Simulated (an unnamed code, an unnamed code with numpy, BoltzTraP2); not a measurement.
# Al2O3 (Corundum): gap and masses at several levels of theory, part 2 of 2

Aim: how much do the gap and the masses of Al2O3 (Corundum) depend on the level of theory, and what does each level cost?

unnamed code; DFT LDA, scalar-relativistic, plane waves, PAW (the session's first sound run).

So far, gap on the ground-state mesh (eV): step 2 (the cell as tabulated, LDA) 6.18; step 8 (ground state, r2SCAN) 7.13; step 9 (curvature at the band edges, r2SCAN) 7.13; step 10 (self-consistent run, PBE) 6.24; step 11 (effective masses, PBE) 6.24.

## Step 12: Self-consistent run, PBEsol

This step: DFT PBEsol, scalar-relativistic, plane waves, PAW (unnamed code).

The input, input.yaml:

```yaml
crystal:
  lattice:
    - [2.3802500188, 1.3742379891, 4.331867]
    - [-2.3802500188, 1.3742379891, 4.331867]
    - [0.0, -2.7484759782, 4.331867]
  atoms:
    - { symbol: Al, position: [0.3520371643, 0.3520371643, 0.3520371643] }
    - { symbol: Al, position: [0.1479628357, 0.1479628357, 0.1479628357] }
    - { symbol: Al, position: [0.6479628357, 0.6479628357, 0.6479628357] }
    - { symbol: Al, position: [0.8520371643, 0.8520371643, 0.8520371643] }
    - { symbol: O, position: [0.5556425398, 0.9443574602, 0.25] }
    - { symbol: O, position: [0.25, 0.5556425398, 0.9443574602] }
    - { symbol: O, position: [0.9443574602, 0.25, 0.5556425398] }
    - { symbol: O, position: [0.4443574602, 0.0556425398, 0.75] }
    - { symbol: O, position: [0.75, 0.4443574602, 0.0556425398] }
    - { symbol: O, position: [0.0556425398, 0.75, 0.4443574602] }
kpoints:
  mp_grid: { grid: [6, 6, 6] }
hamiltonian:
  xc: pbesol
scf:
  occupations: { method: gaussian, width: 0.01 }
output:
  forces: true
  stress: true
  eigenvalues: true
  populations: true
  write_density: true
  write_potential: true
  elf: true
  volumetric_format: npy
```

Started as:

```
$ dft run input.yaml --threads 4 --pin off --max-ram 16384MiB --backend cpu --events-out ev --progress --plain --runs-dir out
```

Run time: 3.4 s. Hardware: 4 threads of Arm Neoverse N1, shared host; peak memory 0.42 GiB.

This step gave:

* free energy: -5478.8447 eV
* pressure: 1.766 GPa
* energy per atom: -547.8845 eV
* gap on the ground-state mesh: 6.132 eV
* direct gap on the ground-state mesh: 6.132 eV

For the gap on the ground-state mesh, step 6 gave 6.50 eV; this run, with PBEsol, gives 6.13 eV.

## Step 13: Curvature at the band edges, PBEsol

The geometry of step 11 again, with the functional changed.

input.yaml, the sections that differ from step 12:

```yaml
scf:
  occupations: { method: gaussian, width: 0.01 }
  n_extra_bands: 16
output:
  eigenvalues: true
  eigenstates:
    kpoints:
      - [0.0, 0.0, 0.0]
      - [0.003030628, -0.003030628, 0.0]
      - [0.001749734, 0.001749734, -0.003499468]
      - [0.005515504, 0.005515504, 0.005515504]
      - [0.003380227, -0.000905729, -0.002474498]
      - [0.000905729, -0.003380227, 0.002474498]
      - [0.006043028, 0.001757073, 0.003900051]
      - [-0.001757073, -0.006043028, -0.003900051]
      [... 151 more points cut here ...]
checkpoint:
  read: start.run
  write: ck
  compress: false
  write_wavefunctions: false
  write_every: 100000
# crystal, kpoints, hamiltonian: as in step 12
```

Elapsed: 11 s, on 4 threads; peak memory 0.49 GiB.

This step gave:

* gap: 6.132 eV
* least direct gap at the extrema: 6.132 eV

Principal masses from central differences at 0.008 and 0.03 1/Å; none where several bands meet, where no mass tensor could be fitted or where the gap at the point is too small for a parabola. Band extrema:

```
      band  point  k1    k2    k3  valleys in the zone  degeneracy  E - E_VBM (eV)  direct gap there (eV)  m1 (m_e)  m2 (m_e)  m3 (m_e)  DOS mass of one valley (m_e)  conductivity mass (m_e)  non-parabolicity (1/eV)
conduction      Γ   0     0     0                    1           1           6.132                  6.132     0.374     0.374       0.4                         0.382                    0.382                        -
   valence      Γ   0     0     0                    1           1               0                  6.132         -         -         -                             -                        -                        -
   valence      F   0  -0.5  -0.5                    3           1          -0.241                  9.711      1.02      3.03        13                          3.42                     2.16                        -
```

The gap goes from 6.18 eV at the first level to 6.13 eV.

## Step 14: The levels side by side

This step: a comparison of the levels above (unnamed code with numpy post-processing).

Conductivity masses. Electrons: from the curvature at the edge. Holes: thermal values at 300 K, over all valleys and branches. CPU times add up the ground-state, band and mass runs of each level on shared hosts; where the first level's ground state is a relaxation, they do not compare like with like.

```
                        level  gap (eV)  VBM  CBM  electron conductivity mass (mₑ)  hole conductivity mass (mₑ)  CPU (s)
                     LDA, PAW     6.179    Γ    Γ                            0.391                         3.55      136
PBE, spin-orbit coupling, PAW     6.229    Γ    Γ                            0.385                         3.98     1718
                    BLYP, PAW     6.497    Γ    Γ                            0.402                         3.78      112
                  r2SCAN, PAW     7.133    Γ    Γ                            0.392                         3.66      213
                     PBE, PAW     6.236    Γ    Γ                            0.385                         3.67      112
                  PBEsol, PAW     6.132    Γ    Γ                            0.382                         3.59      111
```

## Step 15: Results

```json
{
 "LDA, PAW": "gap 6.18 eV, Γ to Γ, electron conductivity mass 0.391 mₑ",
 "PBE, spin-orbit coupling, PAW": "gap 6.23 eV, Γ to Γ, electron conductivity mass 0.385 mₑ",
 "BLYP, PAW": "gap 6.50 eV, Γ to Γ, electron conductivity mass 0.402 mₑ",
 "r2SCAN, PAW": "gap 7.13 eV, Γ to Γ, electron conductivity mass 0.392 mₑ",
 "PBE, PAW": "gap 6.24 eV, Γ to Γ, electron conductivity mass 0.385 mₑ",
 "PBEsol, PAW": "gap 6.13 eV, Γ to Γ, electron conductivity mass 0.382 mₑ"
}
```

What this shows: The electron mass moves less than the gap (0.38 to 0.40 mₑ), so the choice among these levels matters little for it. At the common cell the levels leave pressures from -5.2 to 11.4 GPa; each relaxed on its own would give another gap. Spin–orbit coupling changes the gap by -0.01 eV. Every level here is semilocal, and such functionals tend to give gaps that are too small, so their spread is no measure of the error. All levels share one cell, so the differences come from the level of theory, with the cutoffs and files that go with it.

Computed beside measured:

```
                 quantity  measured              LDA   PBE spin-orbit             BLYP           r2SCAN              PBE           PBEsol
band gap (least gap) (eV)       8.7  6.18 (-2.52 eV)  6.23 (-2.47 eV)  6.50 (-2.20 eV)  7.13 (-1.57 eV)  6.24 (-2.46 eV)  6.13 (-2.57 eV)
```

Cost of the run behind each value, in core time: LDA 45 s, PBE spin-orbit 11 min, BLYP 46 s, r2SCAN 84 s, PBE 45 s, PBEsol 44 s.

Measured values from pmc:5906618 (2018).

**Verdict.** For the band gap, of the levels listed nearest comes r2SCAN (-1.57 eV, a clear miss) and farthest PBEsol (-2.57 eV, a clear miss). Local and semilocal functionals usually give gaps below the measured ones. An optical gap can lie under the band gap by the exciton's binding. Zero-point and thermal motion shift the measured gap.

[Launcher and loader lines and one remark on files are left out of these logs.]

[Logs are printed without paths, hosts, clocks, repeated set-up lines and the standing remarks that a program may print on its own settings, such as how far it seeks lower states.]

[Hosts, paths, dates, database ids (printed as entryN), source tags and the programs' standing remarks are cut or masked in the printed files.]
